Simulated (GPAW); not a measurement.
Entries from a set of simulations; values are calculated unless marked as measured.

**A GW chain in GPAW: TlCl (Pm-3m)**

The structure is cubic, space group Pm-3m (No. 221). Conventional cell: a = 3.834 Å, b = 3.834 Å, c = 3.834 Å, α = 90.00°, β = 90.00°, γ = 90.00°. Tl has 8 Cl at 3.32 Å nearest. Cl has 8 Tl at 3.32 Å nearest. Farther neighbours and most contacts between anions are not listed.

```xyz
2
Lattice="3.8340 0.0000 0.0000 0.0000 3.8340 0.0000 0.0000 0.0000 3.8340" Properties=species:S:1:pos:R:3 pbc="T T T"
Tl    0.0000    0.0000    0.0000
Cl    1.9170    1.9170    1.9170
```

```yaml
method: DFT, LDA, plane waves, PAW (and 1 further level or step)
program: GPAW 26.7.0
settings_of_one_run: cutoff 450 eV, GPAW PAW setups 1.2.1 data release, 4×4×4 k-mesh, nbands 371
cost: 3 runs, 60 s in all on 4 MPI ranks of Intel Xeon 6975P-C (Granite Rapids), shared host (the runs of this entry)
notes: The database entry behind the starting cell differs from later determinations by our own check (0.1 to 0.3 % short, probably kX units). The cell and positions come from the Crystallography Open Database and are kept as given unless a step says otherwise. Limits: no spin-orbit coupling. Bands and cutoff are finite, so the gap is not at the basis limit. The miss can reach some tenths of an eV and take either sign; the mesh is an error of its own. The 4×4×4 mesh is coarse for this cell, which bears on the long-range parts of exchange and screening.
lda_gap: 1.82 eV, direct
g0w0_gap_on_the_mesh: 3.02 eV
gw_settings: 4×4×4 mesh, 168 bands, screening to 120 eV, Godby-Needs plasmon pole
known_limits: not at the basis limit; no spin-orbit coupling; coarse k mesh
```

G0W0 moves the gap on the mesh from 1.82 eV to 3.02 eV (+1.20 eV), with Z of 0.79 and 0.83 at the edges. Only 2 of the mesh's irreducible points were corrected, so a valley elsewhere could overtake.

[Paths, hosts, dates, memory and timing lines, banners, echoed tables and standing remarks are left out of the program output.]

[Logs are printed without paths, hosts, clocks, repeated set-up lines and the standing remarks that a program may print on its own settings, such as how far it seeks lower states.]

[Runs of the session that timed out or met a known fault of the program may be left out.]

[Hosts, paths, dates, database ids (printed as entryN), source tags and the programs' standing remarks are cut or masked in the printed files.]
